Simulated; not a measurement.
# LiF (Fm-3m): Ba_Li, q = 0, part 2 of 2

Aim: the structure, spin and electronic states of Ba_Li in LiF (Fm-3m) with charge 0. The model is a cell of 54 host atoms with 1 Li taken out and 1 Ba put in.

Plane-wave PAW DFT, PBEsol; relaxation and single points of a defect supercell.

So far: The structure; Relaxing the atoms, PBEsol.

## (3) Single point

Level of this step: plane-wave PAW DFT, PBEsol; single point of a neutral defect supercell on the structure relaxed with PBEsol; PAW set soft_1.

The relaxed structure is kept and the sampling changed to a 2×2×2 shifted mesh. This run also reports how far each state near the gap is spread, and the spin density at the nuclei.

The sampling is now a 2×2×2 shifted mesh.

q0_M1.point/input.yaml

```yaml
crystal:
  checkpoint: "../q0_M1.relax.run"
  host: checkpoint
basis:
  ecutwfc: 420
  xc_grid: 2
hamiltonian:
  xc: pbesol
  pseudopotentials: { kind: paw, paw: { folder: soft_1 }, xc_functional: pbe }
kpoints:
  mp_grid: { grid: [2, 2, 2], shift: [0.5, 0.5, 0.5] }
magnetization:
  spin_polarized: true
  initial_magnetization: 1
  spin_locking: { lock_magnetization: hard }
scf:
  occupations: { method: fermi_dirac, width: 0.01 }
  max_iter: 60
output:
  forces: true
  eigenvalues: true
  charged_corrections:
    epsilon: 2.09
    static_epsilon: 9.46
    defect_position: [0.666667, 0.666667, 0.333333]
  eigenstates: { localisation: true }
  populations: true
  efg: {}
  band_densities: [{ bands: [v1, v1] }, { bands: [c1, c1] }]
  write_density: true
  write_potential: true
  volumetric_format: npy
checkpoint:
  read: "../q0_M1.relax.run"
  write: "../q0_M1.point.run"
  compress: false
  write_wavefunctions: false
  write_every: 100000
```

Started as:

```
dft run input.yaml --threads 4 --pin off --max-ram 7536MiB --backend cpu --events-out ev --progress --plain --runs-dir out
```

Numbers of over 12 decimals in the logs are rounded to 6 here.

The log of the run:

```text
[...]
crystal.checkpoint: the structure is that of <dir>, a `relax` run, at its step 12: its result, under pbesol at a charge of 0 e; 54 atoms read, 0 with a starting moment; crystal.structure_sha256 for this input is
Ba: output.efg is read without spin–orbit coupling, which moves field gradients at and beside such atoms by some per cent and up to a factor of two; PAW files take it under magnetization.noncollinear and magnetization.spin_orbit
[...]
Crystal: 54 atoms, lattice volume = 434.138 Å³
Basis set: ecut = 420 eV, 8441 PW (Γ), exchange–correlation on 120×120×120 points (8 copies of the dense FFT grid, shifted against one another)
Bands: 193, of which v1, the nominal top of the filled ones, is band 139 counted from 1 (138 counted from 0)
Symmetry: 1 space group operations
[...]
k-points: 4 of 8 (time reversal used)
[...]
Stability of the state it starts from, as read at its close in the collinear treatment: not read negative (Ritz values of 1 − χ₀K, real part plus size of imaginary part, from 1.1 to 1.3, by its mixing steps under no symmetry); [...]
Starting moments: Σ|m| = 1 μB on 54 of 54 sites; this step starts from the density that it was given
[...]
iter 1 solved again at ethr=9.21e-7 eV; its pass at ethr=3.10e-3 eV (dr2=2.55e-3 eV) is discarded
[...]
SCF iter   7: F=-32829.711332 eV  HF=-32829.711332 eV  |F-HF|=8.22e-10  |Δ(HF+E_count)|=   7.51e-9  Δρ=7.42e-7 (↑7.42e-7 ↓7.09e-7)  dr2=8.48e-9  dr2_m=2.03e-10  M=1.000 μB ∫|m|=1.023 μB  ethr=3.47e-11  ⟨swp⟩=6.5  Hψ=6518  notcnv=0
SCF 1 converged in 7 iterations: F = -32829.711332 eV  dr2 = 8.48e-9
[...]
SCF converged after 7 iterations
[...]
Magnetization: 1.0000 μB (139.0000 up, 138.0000 down)
Absolute magnetization: 1.0284 μB (∫|ρ↑−ρ↓|, with the PAW one-centre terms)
[...]
Per-site moments (μB) at R_I (Å): [(2.131100960591034e-5, 0.718747), (0.000353682, 0.790093), (0.000661465, 0.804148), [... 51 left out ...]
Free energy (F): -32829.711332 eV
[...]
Internal energy: -32829.711332 eV  (E = F + TS)
E sigma→0 (E₀):  -32829.711332 eV
Fermi energy:    10.539118 (↑ 10.580386, ↓ 6.777055) eV
[...]
--- Forces (eV/Å), atoms counted from 1 ---
  atom   1  Li    -0.00208693    -0.00368945    -0.01008286
  atom   2  F     -0.00064102    -0.00266036     0.00535798
  [... 12 atoms left out ...]
  atom  15  Li     0.00529323    -0.01842841    -0.01883372
  [... 12 atoms left out ...]
  atom  28  F     -0.00729620    -0.00752062    -0.04492173
  [... 3 atoms left out ...]
  atom  32  F     -0.00455675    -0.04367194    -0.00590055
  [... 1 atom left out ...]
  atom  34  F      0.04798203     0.00018784     0.00260537
  [... 4 atoms left out ...]
  atom  39  Li    -0.01959358     0.00569108    -0.01916332
  [... 4 atoms left out ...]
  atom  44  F     -0.04834860    -0.00255461    -0.00145793
  [... 1 atom left out ...]
  atom  46  F      0.00350563     0.04340280     0.00450808
  [... 2 atoms left out ...]
  atom  49  Li     0.02097813     0.01975566    -0.00571700
  atom  50  F      0.00447610     0.00472418     0.04491377
  atom  51  Ba     0.00073024     0.00036617    -0.00286560
  [... 3 atoms left out ...]
  max |Σ_I F_I| component: 7.80e-7 eV/Å
--- PAW observables at the nuclei: V_zz in 10²¹ V/m², potentials from the cell's mean, atoms counted from 1 ---
  [... 28 lines on atoms farther from the defect left out ...]
  atom  15  Li V_zz =    +0.087550   η = 0.2650   by run symmetry: allowed
            electrostatic potential = -167.626330 V   contact ρ = 93.021200 e/Å³   contact ρ_s (e/Å³): all electrons +0.118489, valence +0.117649
  [... 24 lines on atoms farther from the defect left out ...]
  atom  28  F  V_zz =    -2.927549   η = 0.3882   by run symmetry: allowed
[...]
atom  32  F  V_zz =    -2.929363   η = 0.3895   by run symmetry: allowed
[...]
atom  34  F  V_zz =    -2.923123   η = 0.3831   by run symmetry: allowed
[...]
atom  39  Li V_zz =    +0.088468   η = 0.2388   by run symmetry: allowed
[...]
atom  44  F  V_zz =    -2.925982   η = 0.3894   by run symmetry: allowed
[...]
atom  46  F  V_zz =    -2.922058   η = 0.3829   by run symmetry: allowed
[...]
atom  49  Li V_zz =    +0.089421   η = 0.2537   by run symmetry: allowed
[...]
atom  50  F  V_zz =    -2.927559   η = 0.3813   by run symmetry: allowed
[...]
atom  51  Ba V_zz =    +8.633961   η = 0.0381   by run symmetry: allowed
[...]
--- Band table (eV; the first three rows and the last of 8) ---
[...]
[... further k-points left out ...]
--- Löwdin populations: 54 sites ---
  site symbol       q [e]    m [muB]
     0     Li      2.2209     0.0006
     1      F      7.7227     0.0003
  [... 12 atoms left out ...]
    14     Li      2.2689     0.0448
  [... 12 atoms left out ...]
    27      F      7.7257     0.0075
  [... 3 atoms left out ...]
    31      F      7.7256     0.0075
  [... 1 atom left out ...]
    33      F      7.7254     0.0073
  [... 4 atoms left out ...]
    38     Li      2.2682     0.0440
  [... 4 atoms left out ...]
    43      F      7.7255     0.0075
  [... 1 atom left out ...]
    45      F      7.7255     0.0074
  [... 2 atoms left out ...]
    48     Li      2.2693     0.0454
    49      F      7.7256     0.0074
    50     Ba      8.1104     0.1183
  [... 3 atoms left out ...]
  spilling = 0.008110 (of n_electrons = 277.000000)
--- Band densities, each state counted as filled ---
  window                                       electrons  max residual (eV)  cut levels
  bands: [v1, v1]                    1.000000 + 1.000000             2.5e-4           0
  bands: [c1, c1]                    1.000000 + 1.000000             2.2e-4           0
```

The job ended after 65 s (4 threads of Arm Neoverse V1, shared host; peak memory 2 GiB).

Reading the cycles: dr2 is the Hartree energy of the density residual (eV), the measure of convergence; HF is the Harris–Foulkes estimate of the energy, which meets the free energy F at convergence.

Under PBEsol at a 2×2×2 shifted mesh the largest force component on this structure is 0.05 eV/Å.

States next to the filling edge at the first k-point, on the run's own zero (eigenstates.tsv). The participation number counts the atoms that a state is spread over, of 54; bands count from 0.

```tsv
spin	band	energy (eV)	occupation	participation	largest share on	share
down	132	1.952	1.00	9.6	F44	0.13
down	133	1.982	1.00	14.6	F44	0.11
down	134	1.983	1.00	16.3	F28	0.11
down	135	1.990	1.00	13.3	F24	0.12
down	136	2.417	1.00	8.6	F44	0.20
down	137	2.429	1.00	8.5	F28	0.19
down	138	11.017	0.00	22.5	Ba51	0.13
down	139	11.432	0.00	6.1	Ba51	0.38
down	140	11.436	0.00	6.0	Ba51	0.38
down	141	11.568	0.00	21.2	Ba51	0.18
down	142	12.263	0.00	50.8	Ba51	0.04
up	133	1.960	1.00	17.4	F44	0.10
up	134	1.961	1.00	18.2	F28	0.10
up	135	1.983	1.00	15.1	F24	0.09
up	136	2.395	1.00	8.7	F44	0.20
up	137	2.406	1.00	8.6	F28	0.18
up	138	10.002	1.00	10.5	Ba51	0.24
up	139	11.246	0.00	6.1	Ba51	0.37
up	140	11.248	0.00	6.1	Ba51	0.37
up	141	11.346	0.00	44.0	Ba51	0.07
up	142	12.162	0.00	36.1	Ba51	0.07
up	143	12.306	0.00	45.2	Ba51	0.05
```

Under PBEsol at the first k-point of a 2×2×2 shifted mesh, the highest filled state is spin up, spread over 11 of 54 atoms, and the lowest empty one, 1.01 eV above it, is spin down, spread over 23 of 54 atoms.

Löwdin populations of the atoms near the centre, and their excess over far atoms of the same element, which can also hold differences between inequivalent host sites (the log counts sites from 0):

```tsv
atom	distance from the centre (Å)	electrons	excess
Ba51	0.00	8.110	-
F50	2.37	7.726	0.003
F32	2.37	7.726	0.003
F34	2.37	7.725	0.003
F44	2.37	7.726	0.003
F46	2.37	7.726	0.003
F28	2.38	7.726	0.003
Li39	2.95	2.268	0.046
```

The largest moments in the atoms' spheres: Ba51 0.08, F26 0.02, F52 0.01, Li33 0.01, Li45 0.01, Li49 0.01 μB.

Isotropic hyperfine couplings from the contact spin densities (Fermi contact term with core polarisation, no dipolar part), the largest:

```tsv
atom	isotope	distance from the centre (Å)	contact spin density (e/Å³)	A (MHz)
Ba51	137Ba	0.00	9.22	683.4
F26	19F	3.61	0.941	586.8
F52	19F	3.61	0.910	567.5
F28	19F	2.38	0.243	151.2
F32	19F	2.37	0.242	150.7
F50	19F	2.37	0.241	150.3
F46	19F	2.37	0.240	149.4
F44	19F	2.37	0.239	149.2
F34	19F	2.37	0.238	148.1
Li33	7Li	2.96	0.124	31.9
```

Spin density in the ac plane at fractional y = 0.667, through the centre, with atoms of Li and Ba within 0.45 Å of it.

Values in e/Å³, 13 rows by 16 columns, each cell a mean:
```
0.000 0.000 0.000 0.000 0.000 0.000 0.000 0.000 0.000 0.000 0.005 0.005 0.000 0.000 0.000 0.000
0.000 0.000 0.000 0.000 0.000 0.000 0.000 0.000 0.000 0.000 0.000 0.001 0.000 0.000 0.000 0.000
0.000 0.000 0.000 0.000 0.000 0.000 0.000 0.000 0.000 0.000 0.000 0.000 0.000 0.000 0.000 0.000
0.000 0.000 0.000 0.000 0.000 0.000 0.000 0.000 0.000 0.001 0.006 0.002 0.000 0.000 0.000 0.000
0.000 0.000 0.000 0.000 0.000 0.000 0.000 0.000 0.001 0.003 0.007 0.006 0.003 0.001 0.001 0.000
0.000 0.000 0.000 0.000 0.000 0.000 0.000 0.001 0.001 0.004 0.021 0.031 0.022 0.008 0.002 0.001
0.000 0.000 0.000 0.000 0.000 0.001 0.000 0.002 0.010 0.005 0.019 0.058 0.057 0.031 0.011 0.002
0.001 0.000 0.000 0.000 0.001 0.002 0.007 0.005 0.006 0.019 0.008 0.043 0.079 0.057 0.029 0.006
0.007 0.003 0.000 0.000 0.006 0.006 0.016 0.032 0.033 0.014 0.014 0.012 0.022 0.037 0.029 0.011
0.001 0.001 0.000 0.000 0.000 0.001 0.012 0.039 0.067 0.074 0.023 0.011 0.016 0.004 0.007 0.006
0.001 0.000 0.000 0.000 0.000 0.001 0.004 0.017 0.041 0.063 0.049 0.008 0.010 0.007 0.001 0.001
0.000 0.000 0.000 0.000 0.000 0.000 0.001 0.003 0.013 0.028 0.032 0.016 0.002 0.001 0.001 0.000
0.000 0.000 0.000 0.000 0.000 0.000 0.000 0.001 0.002 0.003 0.008 0.006 0.003 0.000 0.000 0.000
```
Columns run along a (8.5 Å), rows up along c (8.5 Å). Atoms in or near the plane, at fractional coordinates: Li at (0.02, 0.98), Li at (0.01, 0.34), Li at (0.00, 0.67), Li at (0.33, 0.00), Li at (0.32, 0.33), Li at (0.32, 0.68), Li at (0.66, 0.99), Ba at (0.67, 0.33), Li at (0.67, 0.68).

Valence density in the ac plane at fractional y = 0.667, through the centre, with atoms of Li and Ba within 0.45 Å of it. It is the smooth field of the valence electrons, not physical close to the nuclei.

Ten steps, logarithmic in the rise over the least value, from '_' (0.1 e/Å³) to '@' (7.7 e/Å³), each cell a mean:
```
@@%%==______..##@@##..______::%%@@##..______..**
****--__....__::====..__....__--**++..__....__..
__....__......__________......__....____......__
____..____....____________....____________....__
__......__________......__________......________
..__........--==..__......__::==::__....____..::
##--______..**%%##::__..____==%%%%==________==##
@@##..______**@@@@++________--%%@@##..______==%%
@@##::______::**%%++__________++%%##::______..**
====..__....____::..____________::::______..____
________......____________..______________....__
__________....________..::::::::....____________
____....______________..--==++====::..__________
..__....____....______..--++****++==--..____..::
##==______..++##++____..--++**++++**==::..__--##
@@%%--______**@@@@==__..--++**====++++--..__::##
%%%%==______--%%@@**____::==++++==++**==::____==
--==::__......--++==____..::==++******++::______
________......____________..::==++++++==::..____
____..____....______________..::--------..______
__......________________________..........______
____....____..::..__..________..________________
++::________==##**::________==**==__________::++
@@##..______++@@@@**________++@@%%++________::##
```
Columns run along a (8.5 Å), rows up along c (8.5 Å). Atoms in or near the plane, at fractional coordinates: Li at (0.02, 0.98), Li at (0.01, 0.34), Li at (0.00, 0.67), Li at (0.33, 0.00), Li at (0.32, 0.33), Li at (0.32, 0.68), Li at (0.66, 0.99), Ba at (0.67, 0.33), Li at (0.67, 0.68).

Electrostatic potential energy in the ac plane at fractional y = 0.667, through the centre, with atoms of Li and Ba within 0.45 Å of it. With pseudopotentials it is smooth inside the atoms' cores, unlike the true potential.

Ten even steps from '0' (-36 eV) to '9' (9 eV), each cell a mean:
```
126999841379997213799985
546899986589999745799998
888999999899999988899999
999999999999999999999999
999999999999999999999999
899998668999997679999977
479998424799996226999863
048998511599997203799962
137999843589998533799985
667999987789999876899998
989999999999999999999999
999999999999888899999999
999999999999865578999999
799998789999740026899987
369998435899730001699963
037998411689840000279973
226999731489972000058986
767999975689996200058998
999999998899999742368999
999999999999999987788999
999999999999999999999999
899999778999998889999988
589998534899986468999975
148999511589985115999973
```
Columns run along a (8.5 Å; values clipped at the 3rd and 97th percentile), rows up along c (8.5 Å). Atoms in or near the plane, at fractional coordinates: Li at (0.02, 0.98), Li at (0.01, 0.34), Li at (0.00, 0.67), Li at (0.33, 0.00), Li at (0.32, 0.33), Li at (0.32, 0.68), Li at (0.66, 0.99), Ba at (0.67, 0.33), Li at (0.67, 0.68).

From the caveats of place-levels on the PBEsol run of this state at a 2×2×2 shifted mesh, each cut to its opening words:

- charge 0 (1 μB): its alignment with the host at atomic sites is doubtful: the cell is too small to show whether the defect's potential has decayed: take a larger one

## (4) Results

```json
{"charge": "0", "total moment": "1.00 μB, locked in the input", "energy gained in the first finished relaxation of this state as set up": "10.36 eV, from the randomly displaced start", "largest displacement from the ideal sites": "0.41 Å", "neighbours of Ba51": "F 2.37, F 2.37, F 2.37, F 2.37, F 2.37, F 2.37 Å", "move of Ba51 off its site": "0.00 Å", "highest filled state at the first k-point": "spin up, spread over 11 of 54 atoms", "lowest empty state at the first k-point": "1.01 eV above it, spin down, spread over 23 of 54 atoms", "largest contact hyperfine coupling": "683 MHz (137Ba, Ba51)"}
```

What this shows: At charge 0 the cell relaxes by 10.36 eV from its start (a figure that depends in part on that start) in its first finished relaxation; after the last one (PBEsol) atoms stand up to 0.41 Å from the ideal sites; at the first k-point the highest filled state is spread over 11 of 54 atoms and the lowest empty one lies 1.01 eV above it. place-levels (PBEsol) holds charge 0 at 1 μB, and puts (+1/0) at 8.39 eV and (0/−1) at 9.13 eV above the valence top, with a gap of 9.06 eV. The energy fell by 10.356 eV from the randomly displaced start; against the sites as typed, F28 ends farthest off, by 0.41 Å, once the mean shift is taken out. Limits: the images are only 8.5 Å apart; PBEsol makes the gap too small and tends to spread out bound carriers; spin–orbit coupling, which can matter with heavy atoms, is left out.

[Logs are printed without paths, hosts, clocks, repeated set-up lines and the standing remarks that a program may print on its own settings, such as how far it seeks lower states.]

[Hosts, paths, dates, database ids (printed as entryN), source tags and the programs' standing remarks are cut or masked in the printed files.]

[A defect's name tells the site on which it was built; relaxed atoms can leave that site.]

[For some hosts the program warned that the k-mesh of the response run may be too coarse for force constants and the static dielectric constant; such warnings are not shown here.]
